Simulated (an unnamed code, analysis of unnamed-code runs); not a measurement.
# Al2ZnS4 (Fd-3m): Al_i (7-fold void), q = +1, part 2 of 2

Aim: the structure, spin and electronic states of Al_i (7-fold void) in Al2ZnS4 (Fd-3m) with charge +1. The model is a cell of 56 host atoms with 1 Al put in.

unnamed code; plane-wave PAW DFT, PBEsol; relaxation and single points of a defect supercell at fixed charge in a uniform background.

So far: Starting point; Relaxing the atoms, PBEsol.

## 3. Single point on the relaxed structure

Level of this step: plane-wave PAW DFT, PBEsol; single point of a charged defect supercell on the structure relaxed with PBEsol; PAW set soft_1 (unnamed code).

The relaxed structure is kept and the sampling changed to a 2×2×2 shifted mesh. This run also reports how far each state near the gap is spread.

The sampling is now a 2×2×2 shifted mesh.

qp1.point/input.yaml reads:

```yaml
crystal:
  checkpoint: "../qp1.relax_smeared.run"
  host: checkpoint
total_charge: 1
basis:
  ecutwfc: 420
  xc_grid: 2
hamiltonian:
  xc: pbesol
  pseudopotentials: { kind: paw, paw: { folder: soft_1 }, xc_functional: pbe }
kpoints:
  mp_grid: { grid: [2, 2, 2], shift: [0.5, 0.5, 0.5] }
scf:
  occupations: { method: fermi_dirac, width: 0.01 }
  max_iter: 80
output:
  forces: true
  eigenvalues: true
  charged_corrections:
    epsilon: 6.54
    static_epsilon: 11.03
    defect_position: [0.490625, 0.25, 0.25]
  eigenstates: { localisation: true }
  populations: true
  band_densities: [{ bands: [v1, v1] }, { bands: [c1, c1] }]
  write_density: true
  write_potential: true
  volumetric_format: npy
checkpoint:
  read: "../qp1.relax_smeared.run"
  write: "../qp1.point.run"
  compress: false
  write_wavefunctions: false
  write_every: 100000
```

The run is started by

```sh
dft run input.yaml --threads 4 --pin off --max-ram 7536MiB --backend cpu --events-out ev --progress --plain --runs-dir out
```

Numbers of over 12 decimals in the logs are rounded to 6 here.

The program printed:

```text
[...]
crystal.checkpoint: the structure is that of <dir>, a `relax` run, at its step 20: its result, under pbesol at a charge of 1 e; 57 atoms read, 0 with a starting moment; crystal.structure_sha256 for this input is
[...]
Crystal: 57 atoms, lattice volume = 992.076 Å³
Basis set: ecut = 420 eV, 19381 PW (Γ), exchange–correlation on 144×144×144 points (8 copies of the dense FFT grid, shifted against one another)
Bands: 226, of which v1, the nominal top of the filled ones, is band 169 counted from 1 (168 counted from 0)
Symmetry: 1 space group operations
[...]
k-points: 4 of 8 (time reversal used)
[...]
Stability of the state it starts from, as read at its close in the unpolarized treatment: not read negative (Ritz values of 1 − χ₀K, real part plus size of imaginary part, from 1.1 to 1.3, by its mixing steps under no symmetry)
[...]
iter 1 solved again at ethr=4.95e-5 eV; its pass at ethr=3.10e-3 eV (dr2=1.67e-1 eV) is discarded
[...]
SCF iter   9: F=-63546.069602 eV  HF=-63546.069602 eV  |F-HF|=1.24e-8  |Δ(HF+E_count)|=   8.67e-8  Δρ=1.57e-6  dr2=2.37e-8  ethr=2.96e-11  ⟨swp⟩=10.0  Hψ=6556  notcnv=0
SCF 1 converged in 9 iterations: F = -63546.069602 eV  dr2 = 2.37e-8
[...]
SCF converged after 9 iterations
Free energy (F): -63546.069602 eV
[...]
Internal energy: -63546.069602 eV  (E = F + TS)
E sigma→0 (E₀):  -63546.069602 eV
Fermi energy:    8.508402 eV
[...]
--- Forces (eV/Å), atoms counted from 1 ---
  atom   1  Al     0.01522550    -0.01368881    -0.00425460
  atom   2  Al     0.08027167     0.08721570    -0.01165074
  [... 8 atoms left out ...]
  atom  11  Al    -0.27559074     0.23474600     0.23613527
  [... 3 atoms left out ...]
  atom  15  Al     0.00262816    -0.06906812    -0.06982613
  [... 1 atom left out ...]
  atom  17  Zn     0.05637737     0.00398817     0.00422412
  [... 5 atoms left out ...]
  atom  23  Zn     0.01152792    -0.00051529    -0.07008806
  atom  24  Zn     0.01134780    -0.07093113    -0.00138378
  atom  25  S     -0.08661106    -0.02765480    -0.02860540
  [... 7 atoms left out ...]
  atom  33  S     -0.05699372     0.01782318     0.01784115
  [... 9 atoms left out ...]
  atom  43  S      0.02552651     0.08746357     0.02107650
  [... 3 atoms left out ...]
  atom  47  S      0.02583180     0.02084760     0.08727318
  [... 9 atoms left out ...]
  atom  57  Al     0.27721255    -0.23645469    -0.23631506
  max |Σ_I F_I| component: 6.29e-6 eV/Å
--- Charged-cell corrections in eV (Makov–Payne, q = +1.000 e, ε = 6.540 of the electrons, 11.030 with the ions) ---
[...]
E_corr1          = +0.313185  (monopole, q²α_M/2εL)
  F Makov-Payne    = n/a  (the rows are of the electrons' constant alone; dft place-levels tells what screens the charge)
[...]
--- Band table (eV) ---
[...]
[... further k-points left out ...]
--- Löwdin populations: 57 sites ---
  site symbol       q [e]
     0     Al      2.5523
     1     Al      2.5478
  [... 8 atoms left out ...]
    10     Al      2.7344
  [... 3 atoms left out ...]
    14     Al      2.5276
  [... 1 atom left out ...]
    16     Zn     10.6784
  [... 5 atoms left out ...]
    22     Zn     10.6799
    23     Zn     10.6799
    24      S      6.3827
  [... 7 atoms left out ...]
    32      S      6.4308
  [... 9 atoms left out ...]
    42      S      6.4075
  [... 3 atoms left out ...]
    46      S      6.4075
  [... 9 atoms left out ...]
    56     Al      2.7344
  spilling = 0.010271 (of n_electrons = 338.000000)
--- Band densities, each state counted as filled ---
  window                                       electrons  max residual (eV)  cut levels
  bands: [v1, v1]                               2.000000             3.5e-9           0
  bands: [c1, c1]                               2.000000             2.2e-4           0
```

It took 83 s on 4 threads of Arm Neoverse V2, shared host; peak memory 4 GiB.

Under PBEsol at a 2×2×2 shifted mesh the largest force component on this structure is 0.28 eV/Å, so it isn't at rest in these settings.

From eigenstates.tsv, first k-point; energies on the run's zero. The participation number counts the atoms that a state is spread over, of 57; bands count from 0.

```
spin  band  energy (eV)  occupation  participation  largest share on  share
both   163        6.095        2.00           35.6               S32   0.05
both   164        6.130        2.00           36.5               S29   0.05
both   165        6.131        2.00           38.2               S32   0.05
both   166        6.217        2.00           40.3               S31   0.04
both   167        6.278        2.00           43.3               S26   0.03
both   168        8.045        2.00            8.0              Al11   0.23
both   169        9.202        0.00           45.8              Al15   0.05
both   170        9.249        0.00           42.1               Al3   0.04
both   171        9.423        0.00           48.6              Al12   0.04
both   172        9.969        0.00           45.0              Zn18   0.05
both   173        9.995        0.00           42.0              Al15   0.05
```

Under PBEsol at the first k-point of a 2×2×2 shifted mesh, the highest filled state is spread over 8 of 57 atoms, and the lowest empty one, 1.16 eV above it, is spread over 46 of 57 atoms.

Löwdin populations of the atoms near the centre, and their excess over far atoms of the same element, which can also hold differences between inequivalent host sites (the log counts sites from 0):

```
atom  distance from the centre (Å)  electrons  excess
Al57                          0.99      2.734   0.180
 S33                          2.20      6.431   0.007
 S43                          2.27      6.408  -0.016
 S47                          2.28      6.407  -0.016
 S25                          2.35      6.383  -0.041
Al15                          2.43      2.528  -0.027
Zn17                          2.60     10.678  -0.005
Al11                          3.35      2.734   0.180
```

Smooth density of the highest filled band in the ac plane at fractional y = 0.250, through the centre, with atoms of Zn within 0.45 Å of it.

Values in units of 1e-2 Å⁻³, 13 rows by 16 columns, each cell a mean:
```
0.0 0.0 0.0 0.0 0.0 0.0 0.0 0.0 0.0 0.1 0.1 0.0 0.0 0.0 0.0 0.0
0.0 0.0 0.0 0.0 0.0 0.0 0.0 0.0 0.1 0.2 0.2 0.1 0.0 0.0 0.0 0.0
0.0 0.0 0.0 0.0 0.0 0.0 0.0 0.0 0.0 0.0 0.0 0.1 0.1 0.0 0.0 0.0
0.0 0.0 0.0 0.0 0.0 0.0 0.0 0.0 0.0 0.1 0.1 0.2 0.4 0.0 0.0 0.0
0.0 0.0 0.0 0.0 0.0 0.0 0.0 0.0 0.0 0.1 0.1 0.0 0.0 0.0 0.0 0.0
0.0 0.0 0.0 0.0 0.0 0.0 0.0 0.0 0.1 0.2 0.2 0.1 0.0 0.0 0.0 0.0
0.0 0.0 0.0 0.0 0.0 0.0 0.0 0.0 0.2 0.6 0.9 0.4 0.1 0.0 0.0 0.0
0.0 0.0 0.0 0.0 0.0 0.0 0.0 0.0 0.0 0.2 0.5 0.2 0.0 0.0 0.0 0.0
0.0 0.0 0.0 0.0 0.0 0.0 0.0 0.1 0.3 0.3 0.2 0.0 0.0 0.0 0.0 0.0
0.0 0.0 0.1 0.7 0.3 0.0 0.2 0.4 0.5 0.3 0.1 0.1 0.0 0.1 0.0 0.0
0.2 0.1 0.1 0.1 0.1 0.1 0.4 0.4 0.3 0.6 1.3 0.6 0.1 0.3 0.1 0.1
0.2 0.1 0.1 0.1 0.1 0.1 0.2 0.1 0.5 1.9 2.1 0.8 0.1 0.3 0.1 0.1
0.1 0.0 0.0 0.0 0.0 0.0 0.1 0.0 0.2 0.7 0.7 0.3 0.0 0.1 0.0 0.0
```
Columns run along a (10.0 Å), rows up along c (10.0 Å). Atoms in or near the plane, at fractional coordinates: Zn at (0.23, 0.26), Zn at (0.75, 0.74).

Smooth density of the lowest empty band in the ac plane at fractional y = 0.250, through the centre, with atoms of Zn within 0.45 Å of it.

Ten steps, logarithmic in the rise over the least value, from '_' (0.01 × 1e-2 Å⁻³) to '@' (1.81 × 1e-2 Å⁻³), each cell a mean:
```
::::::::::::..::--====--::____..::::::....::--====++==--
--::::--==--....--++++==--..::--======------==++++**++==
--::--==++++==--==++++++==----==++**++++++++++++****++==
::::--++******++++**++++==--==++****##********++++++==--
....--++**##******++==------==++****####******++++==--::
....::==++********++--....::--==++**##**%%@@##++++--::..
::....::==++******++==::::::----==++****##%%****++--::::
----::..::==++++****++==----::::::--==++++++++**++==----
------::..::--==++++++====--::::::....::==++++**++++====
--------::____..--========--::::::::::::--==++++++++++==
::::::::::..____::--====----::::::::::::----====++++==--
....::::::::....::--======--::::::::::::::--========--::
..::------::::::--==++++++==--::........::--==++++==::..
::====++==========++++**++++--::..::--::..::==++++==::..
--==++**********++++******++==----++**++==--==++++++--::
==++****######******++****++==--==**##****++++++++====--
==++****####%%##****++++++**++====++******++++++==------
--==++****##@@%%****====++****==--==******++++==--::..::
----==++++++******++====******==::--==++++++++++==--::--
----::::--==++++**++++++******++::..--======++++++++==--
----::::..::==++++**++++******++--::::::::--==++**++++==
--------::::--==++++++++++++==--::......__..--==++++==--
::::::::::::::--====++====--::..____..______..----==----
::::::::::::::----====--::..______....______..----==----
```
Columns run along a (10.0 Å), rows up along c (10.0 Å). Atoms in or near the plane, at fractional coordinates: Zn at (0.23, 0.26), Zn at (0.75, 0.74).

Valence density in the ac plane at fractional y = 0.250, through the centre, with atoms of Zn within 0.45 Å of it. It is the smooth field of the valence electrons, not physical close to the nuclei.

Ten steps, logarithmic in the rise over the least value, from '0' (0 e/Å³) to '9' (25 e/Å³), each cell a mean:
```
0000000000000000000000000000
0011110001110000000000000000
0112211011211000000000000000
0012210011211000000111110000
0011110001110000001245410000
0000000000000000001489721000
0001100001110000001379621000
0011110011111000001234311000
0112211012221000000011111000
0011110011111000000000000000
0001100000100000000000000000
0000000000000000000000000000
0000000000000000111100000000
0000000000000001122110011100
0001110000000001122110112110
0001122211000001121100112110
0001257631000000111000011100
0001279841000000110000000000
0000257631000000110000001100
0000122211000000111000011110
0000000111100001111000012211
0000000000000000010000011110
0000000000000000000000001100
0000000000000000000000000000
```
Columns run along a (10.0 Å), rows up along c (10.0 Å). Atoms in or near the plane, at fractional coordinates: Zn at (0.23, 0.26), Zn at (0.75, 0.74).

From the caveats of place-levels on the PBEsol run of this state at a 2×2×2 shifted mesh, each cut to its opening words:

- charge +1: it parts from the run at its places by a charge that spreads by about 4.3 Å along one vector (1.7 Å or more is wide), by its potential at epsilon 6.54, taken [...]
- charge +1: the host's ions (past the first shell or, of a walk that freed a part, those that it held) aren't shown at rest: they stand up to 0.334 Å off their sites, 4.20 [...]
- charge +1: its displacements don't fall off away from the defect: farther atoms stand 0.095 Å off the host's places

## 4. Summary of results

| Item | Value |
| --- | --- |
| charge | +1 |
| total moment | none, the run has no spin polarisation |
| energy gained in the first finished relaxation of this state as set up | 4.17 eV, from the start as set up |
| largest displacement from the places given at the start | 1.14 Å |
| neighbours of Al57 | S 2.23, S 2.27, S 2.27, Al 2.36, Al 2.94, S 3.19 Å |
| highest filled state at the first k-point | spread over 8 of 57 atoms |
| lowest empty state at the first k-point | 1.16 eV above it, spread over 46 of 57 atoms |

In words: At charge +1 the cell relaxes by 4.17 eV from its start (a figure that depends in part on that start) in its first finished relaxation; after the last one (PBEsol) atoms stand up to 1.14 Å from the places given at the start; at the first k-point the highest filled state is spread over 8 of 57 atoms and the lowest empty one lies 1.16 eV above it. place-levels (PBEsol) holds charge +1 at 0 μB (lowest) and 2 μB (0.83 eV over the lowest), and puts (+2/+1) at 1.27 eV above the valence top, with a gap of 2.37 eV. The energy fell by 4.170 eV from the randomly displaced start; against the sites as typed, Al11 ends farthest off, by 1.14 Å, once the mean shift is taken out. Al57 ends 0.99 Å from where it was put, so the defect's name tells the start alone. Against a neutral run at the same places, place-levels reads the difference in charge as wide (4.27 Å where it is widest against the cell, wide from 1.73 Å); the carrier so read can be that of either run. Keep in mind: PBEsol makes the gap too small and tends to spread out bound carriers; force components of up to 0.28 eV/Å remain in a run at the final settings.

[Logs are printed without paths, hosts, clocks, repeated set-up lines and the standing remarks that a program may print on its own settings, such as how far it seeks lower states.]

[Hosts, paths, dates, database ids (printed as entryN), source tags and the programs' standing remarks are cut or masked in the printed files.]

[A defect's name tells the site on which it was built; relaxed atoms can leave that site.]

[For some hosts the program warned that the k-mesh of the response run may be too coarse for force constants and the static dielectric constant; such warnings are not shown here.]
